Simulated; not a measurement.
# GaN under uniaxial strain along [110]

How do the gap, the valleys and the masses of GaN change under stress along [110]? The cell was relaxed beforehand at this level; its volume lies 0.6 % under that of the starting entry.

Method: DFT r2SCAN, spin-orbit coupling, plane waves, PAW; PAW set soft_1.

### 1. The starting structure

It takes space group F-43m (No. 216, cubic). The conventional cell has a = 4.498 Å, b = 4.498 Å, c = 4.498 Å, α = 90.00°, β = 90.00°, γ = 90.00°. Nearest to Ga lie 4 N at 1.95 Å. Nearest to N lie 4 Ga at 1.95 Å. Farther neighbours and most contacts between anions are not listed.

### 2. Tight relaxation

The runs that follow take small differences, which need a base closer to rest than an ordinary relaxation gives.

input.yaml

```yaml
crystal:
  lattice:
    - [0.0, 2.2488781877, 2.2488781877]
    - [2.2488781877, 0.0, 2.2488781877]
    - [2.2488781877, 2.2488781877, 0.0]
  atoms:
    - { symbol: Ga, position: [0.0, 0.0, 0.0] }
    - { symbol: "N", position: [0.25, 0.25, 0.25] }
kpoints:
  mp_grid: { grid: [8, 8, 8] }
hamiltonian:
  xc: r2scan
  pseudopotentials: { kind: paw_fr, paw: { folder: soft_1 } }
scf:
  occupations: { method: fixed }
output:
  forces: true
  stress: true
  eigenvalues: true
basis:
  ecutwfc: 600.0
magnetization:
  noncollinear: true
  spin_orbit: true
relax:
  adjacent_minimum: "off"
  f_tol: 0.001
  max_steps: 60
  cell: { stress_tol: 0.01 }
```

Command:

```
> dft run input.yaml --threads 4 --pin off --max-ram 9216MiB --backend cpu --events-out ev --progress --plain --runs-dir out
```

Numbers of over 12 decimals in the logs are rounded to 6 here.

What it wrote:

```text
Engine: dft, x86_64-unknown-linux-gnu
Pseudopotentials: kind: paw_fr
Pseudopotential: Ga, paw, valence charge 13, recommended cutoff 500 eV (meta_gga), soft_1/Ga.paw
Pseudopotential: N, paw, valence charge 5, recommended cutoff 500 eV (meta_gga), soft_1/N.paw
Functional definition: r2SCAN
  parameter k0 = 0.174
  parameter k1 = 0.065
  parameter a1 = 4.9479
[...]
F+E_penalty+E_count = -4173.88418910 eV   max|allowed force component| = 1.388e-17 eV/Å   (the final SCF, on the basis selected at the relaxed cell)
  cell:  # Å, volume = 22.7472 Å³
    - [0.0, 2.2488781877, 2.2488781877]
    - [2.2488781877, 0.0, 2.2488781877]
    - [2.2488781877, 2.2488781877, 0.0]
  atoms:
    - { symbol: Ga, position: [0.0, 0.0, 0.0] }
    - { symbol: N, position: [0.25, 0.25, 0.25] }
[key lines of the parts left out:]
SCF converged after 5 iterations
Magnetization: |M| = 0.0000 μB,  M = (+0.0000, +0.0000, +0.0000) μB
Free energy (F): -4173.884189 eV
Fermi energy:    9.456649 eV
P = ⅓ Tr σ = 0.0047 GPa (0.047 kbar)
```

It took 16 s on 4 threads of Intel Xeon at 2.50GHz (Skylake/Cascade Lake), shared host; peak memory 0.57 GiB.

Little changed from the start: no atom moved by 0.005 Å and no cell edge by 0.1 %.

Numbers from this step:

| Property | Result |
| --- | --- |
| free energy | -4173.8842 eV |
| pressure | 0.004719 GPa |
| energy per atom | -2086.9421 eV |
| volume per atom | 11.37 Å³/atom |
| VBM k | 0, 0, 0 |
| CBM k | 0, 0, 0 |
| gap on the ground-state mesh | 2.167 eV |
| direct gap on the ground-state mesh | 2.167 eV |

### 3. Cell, strain +0 %

A self-consistent run at this geometry gives its density, potential and energy.

The unstrained member of the series.

Edit input.yaml of step 2 so:

```diff
@@ -14,3 +14,3 @@
 scf:
-  occupations: { method: fixed }
+  occupations: { method: gaussian, width: 0.02 }
 output:
@@ -24,6 +24 @@
   spin_orbit: true
-relax:
-  adjacent_minimum: "off"
-  f_tol: 0.001
-  max_steps: 60
-  cell: { stress_tol: 0.01 }
```

What it wrote:

```text
[...]
Crystal: 2 atoms, lattice volume = 22.747 Å³
Basis set: ecut = 600 eV, 749 PW (Γ), exchange–correlation on 108×108×108 points (64 copies of the dense FFT grid, shifted against one another)
Bands: 26, of which v1, the nominal top of the filled ones, is band 18 counted from 1 (17 counted from 0)
[...]
k-point 1: bands = [... 14 lower, 9.2807, 9.2807, 9.2866, 9.2949, 12.7779, 12.7779, 19.7904, 19.7904, ... 4 higher]
  k-point 2: bands = [... 14 lower, 8.9056, 8.9056, 8.9166, 8.9280, 14.0474, 14.0474, 18.9799, 18.9799, ... 4 higher]
  k-point 28: bands = [... 14 lower, 5.6235, 5.6260, 5.7125, 5.7596, 16.1927, 16.2003, 18.6598, 18.6698, ... 4 higher]
[key lines of the parts left out:]
SCF converged after 8 iterations
Magnetization: |M| = 0.0000 μB,  M = (+0.0000, +0.0000, +0.0000) μB
Free energy (F): -4173.884189 eV
Fermi energy:    10.540396 eV
P = ⅓ Tr σ = 0.0046 GPa (0.046 kbar)
```

The job ended after 8.3 s (4 threads; peak memory 0.56 GiB).

The pressure is 0.00 GPa.

The run ends at a pressure of 0.00 GPa.

### 4. Band edges, strain +0 %

The curvature is taken from levels at small steps around each extremum, in 13 directions and at two step lengths.

input.yaml, the sections that differ from step 3:

```yaml
scf:
  occupations: { method: gaussian, width: 0.01 }
  n_extra_bands: 16
output:
  eigenvalues: true
  eigenstates:
    kpoints:
      - [0.0, 0.0, 0.0]
      - [0.0, 0.002863361, 0.002863361]
      - [0.002863361, 0.0, 0.002863361]
      - [0.002863361, 0.002863361, 0.0]
      - [0.002024702, 0.002024702, 0.004049403]
      - [-0.002024702, 0.002024702, 0.0]
      - [0.002024702, 0.004049403, 0.002024702]
      - [-0.002024702, 0.0, 0.002024702]
      [... 98 more points cut here ...]
checkpoint:
  read: start.run
  write: ck
  compress: false
  write_wavefunctions: false
  write_every: 100000
# crystal, kpoints, hamiltonian, basis, magnetization: as in step 3
```

What it wrote:

```text
[...]
Crystal: 2 atoms, lattice volume = 22.747 Å³
Basis set: ecut = 600 eV, 749 PW (Γ), exchange–correlation on 108×108×108 points (64 copies of the dense FFT grid, shifted against one another)
Bands: 34, of which v1, the nominal top of the filled ones, is band 18 counted from 1 (17 counted from 0)
Symmetry: 24 space group operations + 24 with time reversal
[...]
k-point 0: bands = [... 14 lower, 9.4566, 9.4566, 9.4566, 9.4566, 11.6241, 11.6241, 20.3060, 20.3060, ... 12 higher]
  k-point 1: bands = [... 14 lower, 9.2807, 9.2807, 9.2866, 9.2949, 12.7779, 12.7779, 19.7904, 19.7904, ... 12 higher]
  k-point 2: bands = [... 14 lower, 8.9056, 8.9056, 8.9166, 8.9280, 14.0474, 14.0474, 18.9800, 18.9800, ... 12 higher]
  k-point 28: bands = [... 14 lower, 5.6235, 5.6260, 5.7125, 5.7596, 16.1927, 16.2004, 18.6598, 18.6698, ... 12 higher]
[key lines of the parts left out:]
SCF converged after 2 iterations
Magnetization: |M| = 0.0000 μB,  M = (+0.0000, +0.0000, +0.0000) μB
Free energy (F): -4173.884189 eV
Fermi energy:    10.540368 eV
```

Run time: 18 s. Hardware: 4 threads; peak memory 0.55 GiB.

Principal masses from central differences at 0.008 and 0.03 1/Å; none where several bands meet, where no mass tensor could be fitted or where the gap at the point is too small for a parabola. Band extrema:

```
      band  point  k1  k2  k3  valleys in the zone  degeneracy  E - E_VBM (eV)  direct gap there (eV)  m1 (m_e)  m2 (m_e)  m3 (m_e)  DOS mass of one valley (m_e)  conductivity mass (m_e)  non-parabolicity (1/eV)
conduction      Γ   0   0   0                    1           2           2.167                  2.167     0.171     0.171     0.171                         0.171                    0.171                        -
   valence      Γ   0   0   0                    1           4               0                  2.167         -         -         -                             -                        -                        -
```

The gap is 2.167 eV.

### 5. Cell, strain -0.5 %

The strain along the axis is imposed. The two axes across it are adjusted in a few runs until their stresses vanish, with the ions relaxed where symmetry leaves them free; the last run is shown.

The cell differs from the one that the last finished run ended in (c 3.180 → 3.164 Å).

input.yaml, the sections that differ from step 4:

```yaml
crystal:
  lattice:
    - [-0.0051711418, 2.2428049386, 2.2554229403]
    - [2.2428049386, -0.0051711418, 2.2554229403]
    - [2.2376337968, 2.2376337968, 0.0]
  atoms:
    - { symbol: Ga, position: [0.0, 0.0, 0.0] }
    - { symbol: "N", position: [0.25, 0.25, 0.25] }
scf:
  occupations: { method: gaussian, width: 0.02 }
output:
  forces: true
  stress: true
  eigenvalues: true
relax:
  adjacent_minimum: "off"
  f_tol: 0.001
  max_steps: 60
# kpoints, hamiltonian, basis, magnetization: as in step 4
# checkpoint: removed
```

What it wrote:

```text
[...]
k-point 94: bands = [... 14 lower, 6.6691, 6.6691, 6.7476, 6.7476, 13.2883, 13.2883, 16.8774, 16.8774, ... 4 higher]
--- Relaxed structure (4 steps of the walk, 4 accepted, 0 SCFs on fresh bases) ---
  F+E_penalty+E_count = -4173.88365684 eV   max|allowed force component| = 4.989e-4 eV/Å
  atoms:
    - { symbol: Ga, position: [-0.000333749, -0.000333749, 0.000333749] }
    - { symbol: N, position: [0.250334, 0.250334, 0.249666] }
[key lines of the parts left out:]
SCF converged after 2 iterations
Magnetization: |M| = 0.0000 μB,  M = (+0.0000, +0.0000, +0.0000) μB
Free energy (F): -4173.883657 eV
Fermi energy:    10.597539 eV
P = ⅓ Tr σ = 0.4971 GPa (4.971 kbar)
```

The job ended after 68 s (4 threads; peak memory 0.68 GiB; 4.1 min of CPU time).

No atom moved by 0.005 Å in the relaxation.

With a free strain of -0.04 % and +0.29 %, built into this cell, the stress on the free axes is gone.

### 6. Band edges, strain -0.5 %

input.yaml

```yaml
crystal:
  lattice:
    - [-0.0051711418, 2.2428049386, 2.2554229403]
    - [2.2428049386, -0.0051711418, 2.2554229403]
    - [2.2376337968, 2.2376337968, 0.0]
  atoms:
    - { symbol: Ga, position: [-0.0003337494, -0.0003337494, 0.0003337494] }
    - { symbol: "N", position: [0.2503337494, 0.2503337494, 0.2496662506] }
kpoints:
  mp_grid: { grid: [8, 8, 8] }
hamiltonian:
  xc: r2scan
  pseudopotentials: { kind: paw_fr, paw: { folder: soft_1 } }
scf:
  occupations: { method: gaussian, width: 0.01 }
  n_extra_bands: 16
output:
  eigenvalues: true
  eigenstates:
    kpoints:
      - [0.0, 0.0, 0.0]
      - [-6.584e-06, 0.002855628, 0.002849044]
      - [0.002855628, -6.584e-06, 0.002849044]
      - [0.002871694, 0.002871694, 0.0]
      - [0.002014578, 0.002014578, 0.004029156]
      - [-0.00202389, 0.00202389, 0.0]
      - [0.002025938, 0.004049828, 0.002014578]
      - [-0.00203525, -1.136e-05, 0.002014578]
      [... 98 more points cut here ...]
basis:
  ecutwfc: 600.0
magnetization:
  noncollinear: true
  spin_orbit: true
checkpoint:
  read: start.run
  write: ck
  compress: false
  write_wavefunctions: false
  write_every: 100000
```

What it wrote:

```text
[...]
Crystal: 2 atoms, lattice volume = 22.690 Å³
Basis set: ecut = 600 eV, 745 PW (Γ), exchange–correlation on 108×108×108 points (64 copies of the dense FFT grid, shifted against one another)
Bands: 34, of which v1, the nominal top of the filled ones, is band 18 counted from 1 (17 counted from 0)
Symmetry: 4 space group operations + 4 with time reversal
[...]
k-point 0: bands = [... 14 lower, 9.4858, 9.4858, 9.5164, 9.5164, 11.6787, 11.6787, 20.3546, 20.3546, ... 12 higher]
  k-point 1: bands = [... 14 lower, 9.3121, 9.3125, 9.3183, 9.3266, 12.8272, 12.8277, 19.8647, 19.8731, ... 12 higher]
  k-point 2: bands = [... 14 lower, 8.9310, 8.9324, 8.9477, 8.9580, 14.0905, 14.0911, 19.0437, 19.0485, ... 12 higher]
  k-point 94: bands = [... 14 lower, 6.6691, 6.6691, 6.7476, 6.7476, 13.2883, 13.2883, 16.8774, 16.8774, ... 12 higher]
[key lines of the parts left out:]
SCF converged after 2 iterations
Magnetization: |M| = 0.0000 μB,  M = (+0.0000, +0.0000, +0.0000) μB
Free energy (F): -4173.883657 eV
Fermi energy:    10.597541 eV
```

Wall time 26 s (4 threads); peak memory 0.68 GiB.

Principal masses from central differences at 0.008 and 0.03 1/Å; none where several bands meet, where no mass tensor could be fitted or where the gap at the point is too small for a parabola; none for the valence maximum, since another band lies close below it and the curvature changes within a few kT or between the two step lengths. Band extrema:

```
      band  point  k1  k2  k3  valleys in the zone  degeneracy  E - E_VBM (eV)  direct gap there (eV)  m1 (m_e)  m2 (m_e)  m3 (m_e)  DOS mass of one valley (m_e)  conductivity mass (m_e)  non-parabolicity (1/eV)
conduction      Γ   0   0   0                    1           2           2.162                  2.162     0.171     0.173     0.173                         0.172                    0.172                        -
   valence      Γ   0   0   0                    1           2               0                  2.162         -         -         -                             -                        -                        -
```

The gap is 2.162 eV, -5 meV against the first member of the series.

### 7. Cell, strain +0.5 %

The cell differs from the one that the last finished run ended in (c 3.164 → 3.196 Å, α 60.2 → 59.8°, β 60.2 → 59.8°; other edges change by under 0.2 %).

input.yaml, the sections that differ from step 6:

```yaml
crystal:
  lattice:
    - [0.0051711418, 2.2549514368, 2.2423334351]
    - [2.2549514368, 0.0051711418, 2.2423334351]
    - [2.2601225786, 2.2601225786, 0.0]
  atoms:
    - { symbol: Ga, position: [0.0, 0.0, 0.0] }
    - { symbol: "N", position: [0.25, 0.25, 0.25] }
scf:
  occupations: { method: gaussian, width: 0.02 }
output:
  forces: true
  stress: true
  eigenvalues: true
relax:
  adjacent_minimum: "off"
  f_tol: 0.001
  max_steps: 60
# kpoints, hamiltonian, basis, magnetization: as in step 6
# checkpoint: removed
```

What it wrote:

```text
[...]
Crystal: 2 atoms, lattice volume = 22.804 Å³
Basis set: ecut = 600 eV, 749 PW (Γ), exchange–correlation on 108×108×108 points (64 copies of the dense FFT grid, shifted against one another)
Bands: 26, of which v1, the nominal top of the filled ones, is band 18 counted from 1 (17 counted from 0)
[...]
k-point 94: bands = [... 14 lower, 6.5534, 6.5534, 6.6309, 6.6309, 13.1605, 13.1605, 16.6444, 16.6444, ... 4 higher]
--- Relaxed structure (4 steps of the walk, 4 accepted, 0 SCFs on fresh bases) ---
  F+E_penalty+E_count = -4173.88366889 eV   max|allowed force component| = 4.782e-4 eV/Å
  atoms:
    - { symbol: Ga, position: [0.000328743, 0.000328743, -0.000328743] }
    - { symbol: N, position: [0.249671, 0.249671, 0.250329] }
[key lines of the parts left out:]
SCF converged after 2 iterations
Magnetization: |M| = 0.0000 μB,  M = (+0.0000, +0.0000, +0.0000) μB
Free energy (F): -4173.883669 eV
Fermi energy:    10.501579 eV
P = ⅓ Tr σ = -0.4798 GPa (-4.798 kbar)
```

It took 63 s on 4 threads; peak memory 0.69 GiB; 3.8 min of CPU time.

Hardly anything moved in the relaxation; the energy changed by under 0.2 meV an atom.

With a free strain of +0.04 % and -0.29 %, built into this cell, the stress on the free axes is gone.

### 8. Band edges, strain +0.5 %

input.yaml

```yaml
crystal:
  lattice:
    - [0.0051711418, 2.2549514368, 2.2423334351]
    - [2.2549514368, 0.0051711418, 2.2423334351]
    - [2.2601225786, 2.2601225786, 0.0]
  atoms:
    - { symbol: Ga, position: [0.0003287427, 0.0003287427, -0.0003287427] }
    - { symbol: "N", position: [0.2496712573, 0.2496712573, 0.2503287427] }
kpoints:
  mp_grid: { grid: [8, 8, 8] }
hamiltonian:
  xc: r2scan
  pseudopotentials: { kind: paw_fr, paw: { folder: soft_1 } }
scf:
  occupations: { method: gaussian, width: 0.01 }
  n_extra_bands: 16
output:
  eigenvalues: true
  eigenstates:
    kpoints:
      - [0.0, 0.0, 0.0]
      - [6.584e-06, 0.002871093, 0.002877677]
      - [0.002871093, 6.584e-06, 0.002877677]
      - [0.002855028, 0.002855028, 0.0]
      - [0.002034825, 0.002034825, 0.00406965]
      - [-0.002025514, 0.002025514, 0.0]
      - [0.002023465, 0.004048979, 0.002034825]
      - [-0.002014154, 1.136e-05, 0.002034825]
      [... 98 more points cut here ...]
basis:
  ecutwfc: 600.0
magnetization:
  noncollinear: true
  spin_orbit: true
checkpoint:
  read: start.run
  write: ck
  compress: false
  write_wavefunctions: false
  write_every: 100000
```

What it wrote:

```text
[...]
Crystal: 2 atoms, lattice volume = 22.804 Å³
Basis set: ecut = 600 eV, 749 PW (Γ), exchange–correlation on 108×108×108 points (64 copies of the dense FFT grid, shifted against one another)
Bands: 34, of which v1, the nominal top of the filled ones, is band 18 counted from 1 (17 counted from 0)
Symmetry: 4 space group operations + 4 with time reversal
[...]
k-point 0: bands = [... 14 lower, 9.4214, 9.4214, 9.4339, 9.4339, 11.5693, 11.5693, 20.2470, 20.2470, ... 12 higher]
  k-point 1: bands = [... 14 lower, 9.2495, 9.2495, 9.2560, 9.2640, 12.7281, 12.7285, 19.7093, 19.7172, ... 12 higher]
  k-point 2: bands = [... 14 lower, 8.8751, 8.8763, 8.8920, 8.9020, 14.0039, 14.0044, 18.9107, 18.9153, ... 12 higher]
  k-point 94: bands = [... 14 lower, 6.5534, 6.5534, 6.6309, 6.6309, 13.1605, 13.1605, 16.6444, 16.6444, ... 12 higher]
[key lines of the parts left out:]
SCF converged after 2 iterations
Magnetization: |M| = 0.0000 μB,  M = (+0.0000, +0.0000, +0.0000) μB
Free energy (F): -4173.883669 eV
Fermi energy:    10.501581 eV
```

Elapsed: 26 s, on 4 threads; peak memory 0.69 GiB; 96 s of CPU time.

Principal masses from central differences at 0.008 and 0.03 1/Å; none where several bands meet, where no mass tensor could be fitted or where the gap at the point is too small for a parabola; none for the valence maximum, since another band lies close below it and the curvature changes within a few kT or between the two step lengths. Band extrema:

```
      band  point  k1  k2  k3  valleys in the zone  degeneracy  E - E_VBM (eV)  direct gap there (eV)  m1 (m_e)  m2 (m_e)  m3 (m_e)  DOS mass of one valley (m_e)  conductivity mass (m_e)  non-parabolicity (1/eV)
conduction      Γ   0   0   0                    1           2           2.135                  2.135     0.169     0.169     0.172                          0.17                     0.17                        -
   valence      Γ   0   0   0                    1           2               0                  2.135         -         -         -                             -                        -                        -
```

The gap is 2.135 eV, -32 meV against the first member of the series.

### 9. Cell, strain -1 %

The cell differs from the one that the last finished run ended in (c 3.196 → 3.149 Å, α 59.8 → 60.3°, β 59.8 → 60.3°; other edges change by under 0.2 %).

input.yaml, the sections that differ from step 8:

```yaml
crystal:
  lattice:
    - [-0.0103422836, 2.2367316895, 2.261967693]
    - [2.2367316895, -0.0103422836, 2.261967693]
    - [2.2263894058, 2.2263894058, 0.0]
  atoms:
    - { symbol: Ga, position: [0.0, 0.0, 0.0] }
    - { symbol: "N", position: [0.25, 0.25, 0.25] }
scf:
  occupations: { method: gaussian, width: 0.02 }
output:
  forces: true
  stress: true
  eigenvalues: true
relax:
  adjacent_minimum: "off"
  f_tol: 0.001
  max_steps: 60
# kpoints, hamiltonian, basis, magnetization: as in step 8
# checkpoint: removed
```

What it wrote:

```text
[...]
Crystal: 2 atoms, lattice volume = 22.633 Å³
Basis set: ecut = 600 eV, 745 PW (Γ), exchange–correlation on 108×108×108 points (64 copies of the dense FFT grid, shifted against one another)
Bands: 26, of which v1, the nominal top of the filled ones, is band 18 counted from 1 (17 counted from 0)
[...]
k-point 94: bands = [... 14 lower, 6.6978, 6.6978, 6.8384, 6.8384, 13.3510, 13.3510, 16.9993, 16.9993, ... 4 higher]
--- Relaxed structure (5 steps of the walk, 5 accepted, 0 SCFs on fresh bases) ---
  F+E_penalty+E_count = -4173.88204653 eV   max|allowed force component| = 6.586e-5 eV/Å
  atoms:
    - { symbol: Ga, position: [-0.000681437, -0.000681437, 0.000681437] }
    - { symbol: N, position: [0.250681, 0.250681, 0.249319] }
[key lines of the parts left out:]
SCF converged after 2 iterations
Magnetization: |M| = 0.0000 μB,  M = (+0.0000, +0.0000, +0.0000) μB
Free energy (F): -4173.882047 eV
Fermi energy:    10.656790 eV
P = ⅓ Tr σ = 0.9971 GPa (9.971 kbar)
```

The job ended after 77 s (4 threads; peak memory 0.68 GiB).

No atom moved by 0.005 Å in the relaxation.

With a free strain of -0.08 % and +0.58 %, built into this cell, the stress on the free axes is gone.

(Continued in part 2 of 3.)

[Launcher and loader lines and one remark on files are left out of these logs.]

[Logs are printed without paths, hosts, clocks, repeated set-up lines and the standing remarks that a program may print on its own settings, such as how far it seeks lower states.]

[Hosts, paths, dates, database ids (printed as entryN), source tags and the programs' standing remarks are cut or masked in the printed files.]
